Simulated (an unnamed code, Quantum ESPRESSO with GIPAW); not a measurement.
## 23Na and 13C NMR of Na2CO3, calculated

What would the 23Na NMR spectrum of Na2CO3 look like, and which site gives which line?

Main program and level: Quantum ESPRESSO with GIPAW 8.0dev (patched build); DFT, PBEsol, plane-wave PAW (pslibrary 1.0.0 recipes), scalar-relativistic, GIPAW; a patched development version of the program.

## Step 1: Starting point

Symmetry: P6_3/mmc, No. 194, hexagonal system. Conventional cell: a = 5.211 Å, b = 5.211 Å, c = 6.073 Å, α = 90.00°, β = 90.00°, γ = 120.00°. Na has 6 O at 2.29 Å nearest. Na has 6 O at 2.61 Å nearest. Nearest to O lie 1 C at 1.29 Å and 4 Na at 2.29 to 2.61 Å. C has 3 O at 1.29 Å nearest. Farther neighbours and most contacts between anions are not listed.

As a file:

```cif
data_structure
_symmetry_space_group_name_H-M 'P 1'
_symmetry_Int_Tables_number 1
_cell_length_a 5.2106
_cell_length_b 5.2106
_cell_length_c 6.0727
_cell_angle_alpha 90.000
_cell_angle_beta 90.000
_cell_angle_gamma 120.000
_cell_volume 142.78
loop_
_atom_site_label
_atom_site_type_symbol
_atom_site_fract_x
_atom_site_fract_y
_atom_site_fract_z
_atom_site_occupancy
Na1 Na 0.00000 0.00000 0.00000 1
Na2 Na 0.00000 0.00000 0.50000 1
Na3 Na 0.66667 0.33333 0.75000 1
Na4 Na 0.33333 0.66667 0.25000 1
O5 O 0.61900 0.80950 0.75000 1
O6 O 0.80950 0.19050 0.25000 1
O7 O 0.38100 0.19050 0.25000 1
O8 O 0.19050 0.80950 0.75000 1
O9 O 0.19050 0.38100 0.75000 1
O10 O 0.80950 0.61900 0.25000 1
C11 C 0.33333 0.66667 0.75000 1
C12 C 0.66667 0.33333 0.25000 1
```

The cell is a computed entry of the Materials Project; it need not be the form that is stable at ambient conditions.

A relaxation of the atoms beforehand (unnamed code) moved none by more than 0.003 Å.

## Step 2: The SCF step

The shielding is a linear response of the occupied states, which this run provides. It is converged far beyond what an energy needs, since the response uses the wavefunctions themselves. No empty states are asked for: the response is solved without them. The mesh has a spacing of 0.28 Å⁻¹ at most. The PAW files were made with ld1.x from the pslibrary 1.0.0 recipes, with GIPAW reconstruction switched on.

The input, scf.in:

```
&control
  calculation = 'scf'
  prefix = 'x'
  outdir = './tmp/'
  pseudo_dir = './'
/
&system
  ibrav = 0
  nat = 12
  ntyp = 3
  ecutwfc = 75
  ecutrho = 450
  nbnd = 40
/
&electrons
  conv_thr = 1.0d-10
  mixing_beta = 0.7
  electron_maxstep = 100
/
ATOMIC_SPECIES
  Na 22.990 Na.pbesol-spn-kjpaw_psl.1.0.0-gipaw.UPF
  O 15.999 O.pbesol-n-kjpaw_psl.1.0.0-gipaw.UPF
  C 12.011 C.pbesol-n-kjpaw_psl.1.0.0-gipaw.UPF
CELL_PARAMETERS angstrom
  5.21056985 0.00000000 0.00000000
  -2.60528493 4.51248586 0.00000000
  0.00000000 0.00000000 6.07265765
ATOMIC_POSITIONS crystal
  Na -0.00000000 -0.00000000 0.00000000
  Na -0.00000000 -0.00000000 0.50000000
  Na 0.66666667 0.33333333 0.75000000
  Na 0.33333333 0.66666667 0.25000000
  O 0.61899652 0.80949826 0.75000000
  O 0.80949826 0.19050174 0.25000000
  O 0.38100348 0.19050174 0.25000000
  O 0.19050174 0.80949826 0.75000000
  O 0.19050174 0.38100348 0.75000000
  O 0.80949826 0.61899652 0.25000000
  C 0.33333333 0.66666667 0.75000000
  C 0.66666667 0.33333333 0.25000000
K_POINTS automatic
  5 5 4 0 0 0
```

On the command line:

```sh
> mpirun -np 4 pw.x -nk 4 -in scf.in > scf.out
```

The log of the run:

```text
using ibrav=0 with symmetry is DISCOURAGED, use correct ibrav instead

     bravais-lattice index     =            0
     lattice parameter (alat)  =       9.8465  a.u.
     unit-cell volume          =     963.5549 (a.u.)^3
     number of atoms/cell      =           12
     number of atomic types    =            3
     number of electrons       =        80.00
     number of Kohn-Sham states=           40
     kinetic-energy cutoff     =      75.0000  Ry
     charge density cutoff     =     450.0000  Ry
     scf convergence threshold =      1.0E-10
     mixing beta               =       0.7000
     number of iterations used =            8  plain     mixing
     Exchange-correlation= SLA-PW-PSX-PSC
                           (   1   4  10   8   0   0   0)
[...]
Na                9.00    22.99000     Na( 1.00)
     O                 6.00    15.99900     O ( 1.00)
     C                 4.00    12.01100     C ( 1.00)

     24 Sym. Ops., with inversion, found (12 have fractional translation)
[...]
number of k points=    15
[...]
Dense  grid:   155177 G-vectors     FFT dimensions: (  72,  72,  80)

     Smooth grid:    84615 G-vectors     FFT dimensions: (  60,  60,  64)

     Initial potential from superposition of free atoms

     starting charge      79.9742, renormalised to      80.0000
     Starting wfcs are   52 randomized atomic wfcs

     Self-consistent Calculation

     iteration #  1     ecut=    75.00 Ry     beta= 0.70
     Davidson diagonalization with overlap
     ethr =  1.00E-02,  avg # of iterations =  2.0

     total energy              =    -716.35795819 Ry
     estimated scf accuracy    <       2.13232084 Ry

     iteration #  2     ecut=    75.00 Ry     beta= 0.70
     Davidson diagonalization with overlap
     ethr =  2.67E-03,  avg # of iterations =  8.0

     total energy              =    -717.47243125 Ry
     estimated scf accuracy    <       1.76282335 Ry

     iteration #  3     ecut=    75.00 Ry     beta= 0.70
     Davidson diagonalization with overlap
     ethr =  2.20E-03,  avg # of iterations =  2.0

     total energy              =    -717.20064272 Ry
     estimated scf accuracy    <       0.47024584 Ry

[...]
total energy              =    -717.71169228 Ry
[...]
iteration # 34     ecut=    75.00 Ry     beta= 0.70
     Davidson diagonalization with overlap
     ethr =  1.28E-13,  avg # of iterations =  2.0

     total energy              =    -717.71169228 Ry
     estimated scf accuracy    <          7.9E-10 Ry

     iteration # 35     ecut=    75.00 Ry     beta= 0.70
     Davidson diagonalization with overlap
     ethr =  1.28E-13,  avg # of iterations =  6.1

     End of self-consistent calculation
     [one-electron energies left out]

!    total energy              =    -717.71169228 Ry
     total all-electron energy =     -2348.975606 Ry
     estimated scf accuracy    <          7.6E-11 Ry

     The total energy is the sum of the following terms:
     one-electron contribution =    -365.03070299 Ry
     hartree contribution      =     221.08496589 Ry
     xc contribution           =    -111.48350052 Ry
     ewald contribution        =    -338.44326758 Ry
     one-center paw contrib.   =    -123.83918707 Ry

     convergence has been achieved in  35 iterations
[...]
JOB DONE.
```

Run time: 2.8 min. Hardware: 4 MPI ranks of Arm Neoverse V1, shared host; peak memory 0.88 GiB; 11 min of CPU time.

It converged in 35 cycles to an estimated accuracy of 8e-11 Ry, on 15 irreducible k-points.

## Step 3: GIPAW: job nmr

The job finds the current that a weak uniform field induces (applied as a long wave, q_gipaw) and the field that this current makes at each nucleus. On atoms with p or d valence electrons much of the paramagnetic part arises close to the nucleus, where the PAW partial waves rebuild the true states. pawproj makes the reconstruction use the PAW data sets' own projectors.

The input, nmr.in:

```
&inputgipaw
  job = 'nmr'
  prefix = 'x'
  tmp_dir = './tmp/'
  restart_mode = 'from_scratch'
  verbosity = 'low'
  q_gipaw = 0.01
  spline_ps = .true.
  conv_threshold = 1.0d-11
  use_nmr_macroscopic_shape = .false.
  pawproj(1) = .true.
  pawproj(2) = .true.
  pawproj(3) = .true.
/
```

On the command line:

```sh
> mpirun -np 4 gipaw.x -in nmr.in > nmr.out
```

The log of the run:

```text
[banner, memory and clock lines left out]
[a note of our patched build left out]

     Parallelizing q-star over 1 images

     IMPORTANT: XC functional enforced from input :
     Exchange-correlation= PBESOL
                           (   1   4  10   8   0   0   0)
     Any further DFT definition will be discarded
     Please, verify this is what you really want

[...]
WARNING: some symmetry operations do not permute x, y and z, so the susceptibility and the shape term are
     wrong: all shieldings move alike (in wurtzite BN nosym gave 13 and 6 ppm more at 3 and 6 points an axis).
     Run pw.x with nosym, and raise the mesh until the susceptibility stays

     alpha_pv=    100.7341 eV

     spline_ps is .false., expect some extrapolation errors

     q-space interpolation up to    90.00 Rydberg

     GIPAW job: nmr
     NMR macroscopic correction: no
[...]
Computing the magnetic susceptibility     isolve=0    ethr=  0.1000E-10
     Starting from scratch
     k-point #    1 of    15      pool #  1    cpu time:       0.9
[...]
End of magnetic susceptibility calculation

     f-sum rule (1st term):
           -66.2835         -0.0000          0.0000
            -0.0000        -66.2835          0.0000
             0.0000          0.0000        -66.3094

     f-sum rule (2nd term):
            -2.5903         -0.0000          0.0000
            -0.0000         -2.5903          0.0000
            -0.0000          0.0000         -2.5644

     f-sum rule (should be   -68.8659):
           -68.8737         -0.0000          0.0000
            -0.0000        -68.8737          0.0000
            -0.0000          0.0000        -68.8738

[... susceptibilities left out ...]
     Contributions to the NMR chemical shifts: -------------------------------

     Macroscopic shape contribution in ppm:                    0.00
             0.0000          0.0000          0.0000
             0.0000          0.0000          0.0000
             0.0000          0.0000          0.0000

     Core contribution in ppm:

     Atom  1  Na  pos: (  0.000000  0.000000  0.000000)  core sigma:         376.66
     Atom  2  Na  pos: (  0.000000  0.000000  0.582725)  core sigma:         376.66
     Atom  3  Na  pos: (  0.500000  0.288675  0.874087)  core sigma:         376.66
     Atom  4  Na  pos: ( -0.000000  0.577350  0.291362)  core sigma:         376.66
     Atom  5  O   pos: (  0.214247  0.701046  0.874087)  core sigma:         270.50
     Atom  6  O   pos: (  0.714247  0.164979  0.291362)  core sigma:         270.50
     Atom  7  O   pos: (  0.285753  0.164979  0.291362)  core sigma:         270.50
     Atom  8  O   pos: ( -0.214247  0.701046  0.874087)  core sigma:         270.50
     Atom  9  O   pos: ( -0.000000  0.329959  0.874087)  core sigma:         270.50
     Atom 10  O   pos: (  0.500000  0.536067  0.291362)  core sigma:         270.50
     Atom 11  C   pos: ( -0.000000  0.577350  0.874087)  core sigma:         199.99
     Atom 12  C   pos: (  0.500000  0.288675  0.291362)  core sigma:         199.99

     Bare contribution in ppm:

     Atom  1  Na  pos: (  0.000000  0.000000  0.000000)  bare sigma:         125.63
[...]
Atom  2  Na  pos: (  0.000000  0.000000  0.582725)  bare sigma:         125.63
[...]
Atom  3  Na  pos: (  0.500000  0.288675  0.874087)  bare sigma:         127.49
[...]
Atom  4  Na  pos: ( -0.000000  0.577350  0.291362)  bare sigma:         127.49
[...]
Atom  5  O   pos: (  0.214247  0.701046  0.874087)  bare sigma:          19.32
[...]
Atom  6  O   pos: (  0.714247  0.164979  0.291362)  bare sigma:          19.32
[...]
Atom  7  O   pos: (  0.285753  0.164979  0.291362)  bare sigma:          19.32
[...]
Atom  8  O   pos: ( -0.214247  0.701046  0.874087)  bare sigma:          19.32
[...]
Atom  9  O   pos: ( -0.000000  0.329959  0.874087)  bare sigma:          19.32
[...]
Atom 10  O   pos: (  0.500000  0.536067  0.291362)  bare sigma:          19.32
[...]
Atom 11  C   pos: ( -0.000000  0.577350  0.874087)  bare sigma:         -82.86
[...]
Atom 12  C   pos: (  0.500000  0.288675  0.291362)  bare sigma:         -82.86
[...]
Diamagnetic contribution in ppm:

     Atom  1  Na  pos: (  0.000000  0.000000  0.000000)  dia sigma:         108.18
[...]
Atom  2  Na  pos: (  0.000000  0.000000  0.582725)  dia sigma:         108.18
[...]
Atom  3  Na  pos: (  0.500000  0.288675  0.874087)  dia sigma:         108.16
[...]
Atom  4  Na  pos: ( -0.000000  0.577350  0.291362)  dia sigma:         108.16
[...]
Atom  5  O   pos: (  0.214247  0.701046  0.874087)  dia sigma:          17.76
[...]
Atom  6  O   pos: (  0.714247  0.164979  0.291362)  dia sigma:          17.76
[...]
Atom  7  O   pos: (  0.285753  0.164979  0.291362)  dia sigma:          17.76
[...]
Atom  8  O   pos: ( -0.214247  0.701046  0.874087)  dia sigma:          17.76
[...]
Paramagnetic contribution in ppm:

     Atom  1  Na  pos: (  0.000000  0.000000  0.000000)  para sigma:         582.20
[...]
Atom  2  Na  pos: (  0.000000  0.000000  0.582725)  para sigma:         582.20
[...]
Atom  3  Na  pos: (  0.500000  0.288675  0.874087)  para sigma:         614.14
[...]
Atom  4  Na  pos: ( -0.000000  0.577350  0.291362)  para sigma:         614.14
[...]
Atom  5  O   pos: (  0.214247  0.701046  0.874087)  para sigma:         -12.14
[...]
Atom  6  O   pos: (  0.714247  0.164979  0.291362)  para sigma:         -12.14
[...]
Atom  7  O   pos: (  0.285753  0.164979  0.291362)  para sigma:         -12.14
[...]
Atom  8  O   pos: ( -0.214247  0.701046  0.874087)  para sigma:         -12.14
[...]
Atom  9  O   pos: ( -0.000000  0.329959  0.874087)  para sigma:         -12.14
[...]
Atom 10  O   pos: (  0.500000  0.536067  0.291362)  para sigma:         -12.14
[...]
Atom 11  C   pos: ( -0.000000  0.577350  0.874087)  para sigma:         -96.43
[...]
Atom 12  C   pos: (  0.500000  0.288675  0.291362)  para sigma:         -96.43
[...]
Paramagnetic US occ-occ contribution in ppm:

     Atom  1  Na  pos: (  0.000000  0.000000  0.000000)  para_oo sigma:          -2.37
[...]
Atom  2  Na  pos: (  0.000000  0.000000  0.582725)  para_oo sigma:          -2.37
[...]
Atom  3  Na  pos: (  0.500000  0.288675  0.874087)  para_oo sigma:          -1.82
[...]
Atom  4  Na  pos: ( -0.000000  0.577350  0.291362)  para_oo sigma:          -1.82
[...]
Atom  5  O   pos: (  0.214247  0.701046  0.874087)  para_oo sigma:          -2.21
[...]
Atom  6  O   pos: (  0.714247  0.164979  0.291362)  para_oo sigma:          -2.21
[...]
Atom  7  O   pos: (  0.285753  0.164979  0.291362)  para_oo sigma:          -2.21
[...]
Atom  8  O   pos: ( -0.214247  0.701046  0.874087)  para_oo sigma:          -2.21
[...]
Atom  9  O   pos: ( -0.000000  0.329959  0.874087)  para_oo sigma:          -2.21
[...]
Atom 10  O   pos: (  0.500000  0.536067  0.291362)  para_oo sigma:          -2.21
[...]
Atom 11  C   pos: ( -0.000000  0.577350  0.874087)  para_oo sigma:          -0.54
[...]
Atom 12  C   pos: (  0.500000  0.288675  0.291362)  para_oo sigma:          -0.54
[...]
Paramagnetic US L_R Q_R contribution in ppm:

     Atom  1  Na  pos: (  0.000000  0.000000  0.000000)  para_lq sigma:        -659.96
[...]
Atom  2  Na  pos: (  0.000000  0.000000  0.582725)  para_lq sigma:        -659.96
[...]
Atom  3  Na  pos: (  0.500000  0.288675  0.874087)  para_lq sigma:        -659.87
[...]
Atom  4  Na  pos: ( -0.000000  0.577350  0.291362)  para_lq sigma:        -659.87
[...]
Atom  5  O   pos: (  0.214247  0.701046  0.874087)  para_lq sigma:        -216.13
[...]
Atom  6  O   pos: (  0.714247  0.164979  0.291362)  para_lq sigma:        -216.13
[...]
Atom  7  O   pos: (  0.285753  0.164979  0.291362)  para_lq sigma:        -216.13
[...]
Atom  8  O   pos: ( -0.214247  0.701046  0.874087)  para_lq sigma:        -216.13
[...]
Atom  9  O   pos: ( -0.000000  0.329959  0.874087)  para_lq sigma:        -216.13
[...]
Atom 10  O   pos: (  0.500000  0.536067  0.291362)  para_lq sigma:        -216.13
[...]
Atom 11  C   pos: ( -0.000000  0.577350  0.874087)  para_lq sigma:         -31.42
[...]
Atom 12  C   pos: (  0.500000  0.288675  0.291362)  para_lq sigma:         -31.42
[...]
Total NMR chemical shifts in ppm: ---------------------------------------
     (adopting the Simpson convention for anisotropy and asymmetry)-----------

     Atom  1  Na  pos: (  0.000000  0.000000  0.000000)  Total sigma:         530.34
           528.9475          0.0000          0.0000
             0.0000        528.9475          0.0000
             0.0000          0.0000        533.1289

     Na      1    anisotropy:      4.18    eta:    0.0000
[...]
Atom  2  Na  pos: (  0.000000  0.000000  0.582725)  Total sigma:         530.34
[... its tensor is left out ...]
     Atom  3  Na  pos: (  0.500000  0.288675  0.874087)  Total sigma:         564.77
           564.7536          0.0000         -0.0000
             0.0000        564.7536         -0.0000
            -0.0000         -0.0000        564.7968

     Na      3    anisotropy:      0.04    eta:    0.0000
[...]
Atom  4  Na  pos: ( -0.000000  0.577350  0.291362)  Total sigma:         564.77
[... its tensor is left out ...]
     Atom  5  O   pos: (  0.214247  0.701046  0.874087)  Total sigma:          77.10
            67.4036         62.8637         -0.0000
            62.8637         -5.1852         -0.0000
            -0.0000         -0.0000        169.0712

     O       5    anisotropy:   -177.86    eta:    0.5513
[...]
Atom  6  O   pos: (  0.714247  0.164979  0.291362)  Total sigma:          77.10
[... its tensor is left out ...]
     Atom  7  O   pos: (  0.285753  0.164979  0.291362)  Total sigma:          77.10
[... its tensor is left out ...]
     Atom  8  O   pos: ( -0.214247  0.701046  0.874087)  Total sigma:          77.10
[... its tensor is left out ...]
     Atom  9  O   pos: ( -0.000000  0.329959  0.874087)  Total sigma:          77.10
[... its tensor is left out ...]
     Atom 10  O   pos: (  0.500000  0.536067  0.291362)  Total sigma:          77.10
[... its tensor is left out ...]
     Atom 11  C   pos: ( -0.000000  0.577350  0.874087)  Total sigma:          -6.84
           -30.4595         -0.0000          0.0000
            -0.0000        -30.4595         -0.0000
             0.0000         -0.0000         40.3924

     C      11    anisotropy:     70.85    eta:    0.0000
[...]
Atom 12  C   pos: (  0.500000  0.288675  0.291362)  Total sigma:          -6.84
[... its tensor is left out ...]
```

Elapsed: 26 min, on 4 MPI ranks; peak memory 0.77 GiB; 1.7 h of CPU time.

The f-sum rule is met to 0.0079 of 68.9 (0.01 %). Converged shieldings require that this miss be small, but a small miss does not prove them. gipaw.x warns that with these symmetry operations the susceptibility and the shape term are unreliable; the other terms are not touched.

From the symmetric part of each tensor, with principal values σ11 ≤ σ22 ≤ σ33: σ_iso is their mean, the span is σ33 − σ11 and the skew 3(σ_iso − σ22)/span. (gipaw.x prints an anisotropy in another convention.)

```
 site  atom no.  atoms in cell  σ_iso (ppm)  span (ppm)   skew
Na(1)         1              2        530.3         4.2   1.00
Na(2)         3              2        564.8         0.0      -
    O         5              6         77.1       210.6  -0.38
    C        11              2         -6.8        70.9   1.00
```

The macroscopic shape term is switched off. For a spherical sample the valence susceptibility of this run would add about 5 ppm to every site, a rough estimate, since the susceptibility converges slowly and lacks part of the PAW terms, above all in hexagonal and trigonal cells. Differences within the crystal don't depend on it, but shieldings of different compounds can't be compared to better than a few ppm without it.

An axis of order three or more runs through Na(1), Na(2) and C, so two principal values coincide and the skew is ±1. In this run the largest span is that of O (site symmetry mm2), with principal values -41.5, 103.7 and 169.1 ppm. On O the middle shielded direction lies along its short bond to C.

How the isotropic values are made up (ppm). The core part is that of the free atom's core; bare is the current of the smooth valence states; the last two are what the PAW spheres add to the diamagnetic and the paramagnetic current:

```
 site   core   bare  reconstruction, dia  reconstruction, para
Na(1)  376.7  125.6                108.2                 -80.1
Na(2)  376.7  127.5                108.2                 -47.5
    O  270.5   19.3                 17.8                -230.5
    C  200.0  -82.9                  4.4                -128.4
```

(Part 1 of 2 ends here.)

[Banner, clock, file and message-heading lines were taken out of the pw.x and gipaw.x logs.]

[Logs are printed without paths, hosts, clocks, repeated set-up lines and the standing remarks that a program may print on its own settings, such as how far it seeks lower states.]

[Hosts, paths, dates, database ids (printed as entryN), source tags and the programs' standing remarks are cut or masked in the printed files.]

[Where no reference line passes its bar on scatter, no shift is given, so a measured shift of this compound may stand uncompared.]
